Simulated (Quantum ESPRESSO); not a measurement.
**Collinear magnetic orders of MnCoO3 with Quantum ESPRESSO**

Does MnCoO3 prefer parallel or opposed moments?

Program: Quantum ESPRESSO 7.5. Level of theory: LDA with U = 3.5 eV on Co d and U = 4 eV on Mn d (ortho-atomic projectors); plane waves with GBRV 1.5 LDA potentials, no spin-orbit coupling. Results are calculated unless marked as measured.

### 1. Set-up

Symmetry: R-3, No. 148, trigonal system. Conventional cell: a = 4.926 Å, b = 4.926 Å, c = 13.734 Å, α = 90.00°, β = 90.00°, γ = 120.00°. Nearest to Mn lie 6 O at 1.90 to 1.93 Å. Co has 6 O at 1.99 to 2.17 Å nearest. O has 2 Mn at 1.90 to 1.93 Å and 2 Co at 1.99 to 2.17 Å nearest. Farther neighbours and most contacts between anions are not listed.

The cell comes from Materials Project 2023-11-01, a database of computed structures, and need not be the stable phase.

### 2. Run 1 (ferro ++++)

The signs are those of the starting moments on the seeded atoms, the atoms that are given a moment.

Contents of pw.in:

```
&CONTROL
  calculation = 'scf'
  prefix = 'pwscf'
  outdir = './tmp'
  pseudo_dir = './pseudo'
  disk_io = 'nowf'
/
&SYSTEM
  ibrav = 0
  celldm(1) = 8
  nat = 10
  ntyp = 3
  ecutwfc = 40
  ecutrho = 280
  nbnd = 72
  occupations = 'smearing'
  smearing = 'fd'
  degauss = 0.00367493
  nspin = 2
  starting_magnetization(1) = 0.3
  starting_magnetization(2) = 0.1765
  starting_magnetization(3) = 0
/
&ELECTRONS
  conv_thr = 2d-08
  electron_maxstep = 150
  mixing_beta = 0.3
/
ATOMIC_SPECIES
Mn     54.9380 mn_lda_v1.5.uspp.F.UPF
Co     58.9332 co_lda_v1.2.uspp.F.UPF
O      15.9990 o_lda_v1.2.uspp.F.UPF
CELL_PARAMETERS alat
   0.5817905606227    0.3358969367921    1.0813843777135
  -0.5817905606227    0.3358969367921    1.0813843777135
   0.0000000000000   -0.6717938735842    1.0813843777135
ATOMIC_POSITIONS crystal
Mn      0.1579004700    0.1579004700    0.1579004700
Mn      0.8420995300    0.8420995300    0.8420995300
Co      0.3575765300    0.3575765300    0.3575765300
Co      0.6424234700    0.6424234700    0.6424234700
O       0.9468011200    0.5611167400    0.2256569800
O       0.2256569800    0.9468011200    0.5611167400
O       0.5611167400    0.2256569800    0.9468011200
O       0.0531988800    0.4388832600    0.7743430200
O       0.4388832600    0.7743430200    0.0531988800
O       0.7743430200    0.0531988800    0.4388832600
K_POINTS automatic
6 6 6 0 0 0
HUBBARD {ortho-atomic}
U Mn-3d 4.0000
U Co-3d 3.5000
```

Launch:

```bash
OMP_NUM_THREADS=1 mpirun -n 4 pw.x -nk 4 -in pw.in > pw.out
```

The program printed:

```text
Program PWSCF v.7.5 starts

     Message from routine setup:
     using ibrav=0 with symmetry is DISCOURAGED, use correct ibrav instead

     K-points division:     npool     =       4
     Subspace diagonalization in iterative solution of the eigenvalue problem:

     G-vector sticks info
     --------------------
     sticks:   dense  smooth     PW     G-vecs:    dense   smooth      PW
     Sum        1885    1083    331                51401    22277    3769

     Using Slab Decomposition

     bravais-lattice index     =            0
     lattice parameter (alat)  =       8.0000  a.u.
     unit-cell volume          =     649.1933 (a.u.)^3
     number of atoms/cell      =           10
     number of atomic types    =            3
     number of electrons       =       100.00
     number of Kohn-Sham states=           72
     kinetic-energy cutoff     =      40.0000  Ry
     charge density cutoff     =     280.0000  Ry
     scf convergence threshold =      2.0E-08
     mixing beta               =       0.3000
     number of iterations used =            8  plain     mixing
     Exchange-correlation= SLA  PZ   NOGX NOGC
                           (   1   1   0   0   0   0   0)
     Hubbard projectors: ortho-atomic
     Hubbard parameters of DFT+U (Dudarev formulation) in eV:
     U(Mn-3d) =  4.0000
     U(Co-3d) =  3.5000

     Internal variables: lda_plus_u =T, lda_plus_u_kind = 0

     Internal variables: orbital_resolved =F, hub_pot_fix =F, apply_U = F

     celldm(1)=   8.000000  celldm(2)=   0.000000  celldm(3)=   0.000000
     celldm(4)=   0.000000  celldm(5)=   0.000000  celldm(6)=   0.000000

     crystal axes: (cart. coord. in units of alat)
               a(1) = (   0.581791   0.335897   1.081384 )
               a(2) = (  -0.581791   0.335897   1.081384 )
               a(3) = (   0.000000  -0.671794   1.081384 )

     reciprocal axes: (cart. coord. in units 2 pi/alat)
               b(1) = (  0.859416  0.496184  0.308247 )
               b(2) = ( -0.859416  0.496184  0.308247 )
               b(3) = (  0.000000 -0.992368  0.308247 )

     PseudoPot. # 1 for Mn read from file:
     mn_lda_v1.5.uspp.F.UPF
     Pseudo is Ultrasoft + core correction, Zval = 15.0
     Generated by new atomic code, or converted to UPF format
     Using radial grid of  859 points,  6 beta functions with:
                l(1) =   0
                l(2) =   0
                l(3) =   1
                l(4) =   1
                l(5) =   2
                l(6) =   2
     Q(r) pseudized with  8 coefficients,  rinner =    0.950   0.950   0.950
                                                       0.950   0.950

     PseudoPot. # 2 for Co read from file:
     co_lda_v1.2.uspp.F.UPF
     Pseudo is Ultrasoft + core correction, Zval = 17.0
     Generated by new atomic code, or converted to UPF format
     Using radial grid of  863 points,  6 beta functions with:
                l(1) =   0
                l(2) =   0
                l(3) =   1
                l(4) =   1
                l(5) =   2
                l(6) =   2
     Q(r) pseudized with  8 coefficients,  rinner =    1.200   1.200   1.200
                                                       1.200   1.200

     PseudoPot. # 3 for O  read from file:
     o_lda_v1.2.uspp.F.UPF
     Pseudo is Ultrasoft + core correction, Zval =  6.0
     Generated by new atomic code, or converted to UPF format
     Using radial grid of  737 points,  5 beta functions with:
                l(1) =   0
                l(2) =   0
                l(3) =   1
                l(4) =   1
                l(5) =   2
     Q(r) pseudized with  8 coefficients,  rinner =    0.900   0.900   0.900
                                                       0.900   0.900

     atomic species   valence    mass     pseudopotential
     Mn               15.00    54.93800     Mn( 1.00)
     Co               17.00    58.93320     Co( 1.00)
     O                 6.00    15.99900     O ( 1.00)

     Starting magnetic structure
     atomic species   magnetization
     Mn              0.300
     Co              0.176
     O               0.000

      6 Sym. Ops., with inversion, found

   Cartesian axes

     site n.     atom                  positions (alat units)
         1        Mn     tau(   1) = (   0.0000000   0.0000000   0.5122533  )
         2        Mn     tau(   2) = (  -0.0000000   0.0000000   2.7318998  )
         3        Co     tau(   3) = (   0.0000000   0.0000000   1.1600330  )
         4        Co     tau(   4) = (   0.0000000  -0.0000000   2.0841201  )
         5        O      tau(   5) = (   0.2243875   0.3549100   1.8746607  )
         6        O      tau(   6) = (  -0.4195549   0.0168703   1.8746607  )
         7        O      tau(   7) = (   0.1951673  -0.3717803   1.8746607  )
         8        O      tau(   8) = (  -0.2243875  -0.3549100   1.3694924  )
         9        O      tau(   9) = (  -0.1951673   0.3717803   1.3694924  )
        10        O      tau(  10) = (   0.4195549  -0.0168703   1.3694924  )

     number of k points=    40  Fermi-Dirac smearing, width (Ry)=  0.0037
                       cart. coord. in units 2pi/alat
        k(    1) = (   0.0000000   0.0000000   0.0000000), wk =   0.0046296
        k(    2) = (   0.0000000  -0.1653946   0.0513745), wk =   0.0277778
        k(    3) = (   0.0000000  -0.3307893   0.1027490), wk =   0.0277778
        k(    4) = (   0.0000000   0.4961839  -0.1541234), wk =   0.0138889
        k(    5) = (  -0.1432360  -0.0826973   0.1027490), wk =   0.0277778
        [... 35 further k-points ...]

     Dense  grid:    51401 G-vectors     FFT dimensions: (  60,  60,  60)

     Smooth grid:    22277 G-vectors     FFT dimensions: (  45,  45,  45)

     Check: negative core charge=   -0.000043
     Generating pointlists ...
     new r_m :   0.1849 (alat units)  1.4795 (a.u.) for type    1
     new r_m :   0.1936 (alat units)  1.5485 (a.u.) for type    2
     new r_m :   0.1849 (alat units)  1.4795 (a.u.) for type    3

     Initial potential from superposition of free atoms

     starting charge      96.9998, renormalised to     100.0000

     STARTING HUBBARD OCCUPATIONS:

     =================== HUBBARD OCCUPATIONS ===================
     ------------------------ ATOM    1 ------------------------
     Tr[ns(  1)] (up, down, total) =   5.00000  0.00000  5.00000
     Atomic magnetic moment for atom   1 =   5.00000
     [... lines left out ...]
     ------------------------ ATOM    2 ------------------------
     Tr[ns(  2)] (up, down, total) =   5.00000  0.00000  5.00000
     Atomic magnetic moment for atom   2 =   5.00000
     [... lines left out ...]
     ------------------------ ATOM    3 ------------------------
     Tr[ns(  3)] (up, down, total) =   5.00000  2.00000  7.00000
     Atomic magnetic moment for atom   3 =   3.00000
     [... lines left out ...]
     ------------------------ ATOM    4 ------------------------
     Tr[ns(  4)] (up, down, total) =   5.00000  2.00000  7.00000
     Atomic magnetic moment for atom   4 =   3.00000
     [... lines left out ...]
     Number of occupied Hubbard levels =   24.0000

     Atomic wfc used for Hubbard projectors are orthogonalized

     Starting wfcs are   76 randomized atomic wfcs

     Self-consistent Calculation

     iteration #  1     ecut=    40.00 Ry     beta= 0.30
     Davidson diagonalization with overlap
     ethr =  1.00E-02,  avg # of iterations =  4.2

     =================== HUBBARD OCCUPATIONS ===================
     ------------------------ ATOM    1 ------------------------
     Tr[ns(  1)] (up, down, total) =   4.63301  0.31126  4.94427
     Atomic magnetic moment for atom   1 =   4.32174
     [... lines left out ...]
     ------------------------ ATOM    2 ------------------------
     Tr[ns(  2)] (up, down, total) =   4.63301  0.31126  4.94427
     Atomic magnetic moment for atom   2 =   4.32174
     [... lines left out ...]
     ------------------------ ATOM    3 ------------------------
     Tr[ns(  3)] (up, down, total) =   4.84427  0.48623  5.33051
     Atomic magnetic moment for atom   3 =   4.35804
     [... lines left out ...]
     ------------------------ ATOM    4 ------------------------
     Tr[ns(  4)] (up, down, total) =   4.84427  0.48623  5.33051
     Atomic magnetic moment for atom   4 =   4.35804
     [... lines left out ...]
     Number of occupied Hubbard levels =   20.5496

     total energy              =   -1208.83981094 Ry
     estimated scf accuracy    <      11.92347145 Ry

     total magnetization       =    18.59 Bohr mag/cell
     absolute magnetization    =    18.59 Bohr mag/cell

     iteration #  2     ecut=    40.00 Ry     beta= 0.30
     Davidson diagonalization with overlap
     ethr =  1.00E-02,  avg # of iterations =  2.0

     total energy              =   -1208.89102077 Ry
     estimated scf accuracy    <      37.58172170 Ry

     total magnetization       =     0.62 Bohr mag/cell
     absolute magnetization    =     4.93 Bohr mag/cell

     iteration #  3     ecut=    40.00 Ry     beta= 0.30
     Davidson diagonalization with overlap
     ethr =  1.00E-02,  avg # of iterations =  1.5

     total energy              =   -1211.74704954 Ry
     estimated scf accuracy    <       2.58650285 Ry

     total magnetization       =    16.67 Bohr mag/cell
     absolute magnetization    =    16.67 Bohr mag/cell

     [... further iterations left out ...]

     iteration # 15     ecut=    40.00 Ry     beta= 0.30
     Davidson diagonalization with overlap
     ethr =  8.48E-09,  avg # of iterations =  1.0

     total energy              =   -1212.17309349 Ry
     estimated scf accuracy    <       0.00000315 Ry

     total magnetization       =    12.00 Bohr mag/cell
     absolute magnetization    =    12.41 Bohr mag/cell

     iteration # 16     ecut=    40.00 Ry     beta= 0.30
     Davidson diagonalization with overlap
     ethr =  3.15E-09,  avg # of iterations =  1.5

     total energy              =   -1212.17309430 Ry
     estimated scf accuracy    <       0.00000011 Ry

     total magnetization       =    12.00 Bohr mag/cell
     absolute magnetization    =    12.41 Bohr mag/cell

     iteration # 17     ecut=    40.00 Ry     beta= 0.30
     Davidson diagonalization with overlap
     ethr =  1.14E-10,  avg # of iterations =  1.5

     total energy              =   -1212.17309434 Ry
     estimated scf accuracy    <       0.00000004 Ry

     total magnetization       =    12.00 Bohr mag/cell
     absolute magnetization    =    12.41 Bohr mag/cell

     iteration # 18     ecut=    40.00 Ry     beta= 0.30
     Davidson diagonalization with overlap
     ethr =  3.77E-11,  avg # of iterations =  1.5

     Magnetic moment per site  (integrated on atomic sphere of radius R)
     atom   1 (R=0.185)  charge= 11.7046  magn=  2.7980
     atom   2 (R=0.185)  charge= 11.7046  magn=  2.7980
     atom   3 (R=0.194)  charge= 14.2628  magn=  2.4656
     atom   4 (R=0.194)  charge= 14.2628  magn=  2.4656
     atom   5 (R=0.185)  charge=  5.2311  magn=  0.0363
     atom   6 (R=0.185)  charge=  5.2311  magn=  0.0363
     atom   7 (R=0.185)  charge=  5.2311  magn=  0.0363
     atom   8 (R=0.185)  charge=  5.2311  magn=  0.0363
     atom   9 (R=0.185)  charge=  5.2311  magn=  0.0363
     atom  10 (R=0.185)  charge=  5.2311  magn=  0.0363

     End of self-consistent calculation

     =================== HUBBARD OCCUPATIONS ===================
     ------------------------ ATOM    1 ------------------------
     Tr[ns(  1)] (up, down, total) =   4.13982  0.92329  5.06311
     Atomic magnetic moment for atom   1 =   3.21653
     [... lines left out ...]
     ------------------------ ATOM    2 ------------------------
     Tr[ns(  2)] (up, down, total) =   4.13982  0.92329  5.06311
     Atomic magnetic moment for atom   2 =   3.21653
     [... lines left out ...]
     ------------------------ ATOM    3 ------------------------
     Tr[ns(  3)] (up, down, total) =   4.91906  2.34644  7.26550
     Atomic magnetic moment for atom   3 =   2.57263
     [... lines left out ...]
     ------------------------ ATOM    4 ------------------------
     Tr[ns(  4)] (up, down, total) =   4.91906  2.34644  7.26550
     Atomic magnetic moment for atom   4 =   2.57263
     [... lines left out ...]
     Number of occupied Hubbard levels =   24.6572

     [... lines left out ...]
     the Fermi energy is    11.3089 ev

!    total energy              =   -1212.17309436 Ry
     estimated scf accuracy    <       0.00000001 Ry
     smearing contrib. (-TS)   =      -0.00517152 Ry
     internal energy E=F+TS    =   -1212.16792284 Ry

     The total energy is F=E-TS. E is the sum of the following terms:
     one-electron contribution =    -667.24768218 Ry
     hartree contribution      =     384.85346946 Ry
     xc contribution           =    -159.93375223 Ry
     ewald contribution        =    -770.45047673 Ry
     Hubbard energy            =       0.61051884 Ry

     total magnetization       =    12.00 Bohr mag/cell
     absolute magnetization    =    12.41 Bohr mag/cell

     convergence has been achieved in  18 iterations

=------------------------------------------------------------------------------=
   JOB DONE.
=------------------------------------------------------------------------------=
```

The job ended after 2.6 min (4 MPI ranks of Arm Neoverse V2, shared host; peak memory 0.91 GiB; 10 min of CPU time).

Spin moment in the atom's sphere by atom:

| atom | spin moment in the atom's sphere (μB) |
| --- | --- |
| Mn1 | 2.80 |
| Mn2 | 2.80 |
| Co3 | 2.47 |
| Co4 | 2.47 |
| O5 | 0.04 |
| O6 | 0.04 |
| O7 | 0.04 |
| O8 | 0.04 |
| O9 | 0.04 |
| O10 | 0.04 |

Read from the output:

| Quantity | Value |
| --- | --- |
| smearing term TS | 0.07036 eV |
| magnetization | 12 μB |
| absolute magnetization | 12.41 μB |
| final state | ferromagnetic |

[end of part 1 of 2]

[Logs and program files are shortened in this print: banners, set-up blocks, solver, clock and traceback lines can be left out without a mark of their own.]

[Logs are printed without paths, hosts, clocks, repeated set-up lines and the standing remarks that a program may print on its own settings, such as how far it seeks lower states.]

[Hosts, paths, dates, database ids (printed as entryN), source tags and the programs' standing remarks are cut or masked in the printed files.]

[Where a cell is said to come from a database of computed structures, the database is the Materials Project.]
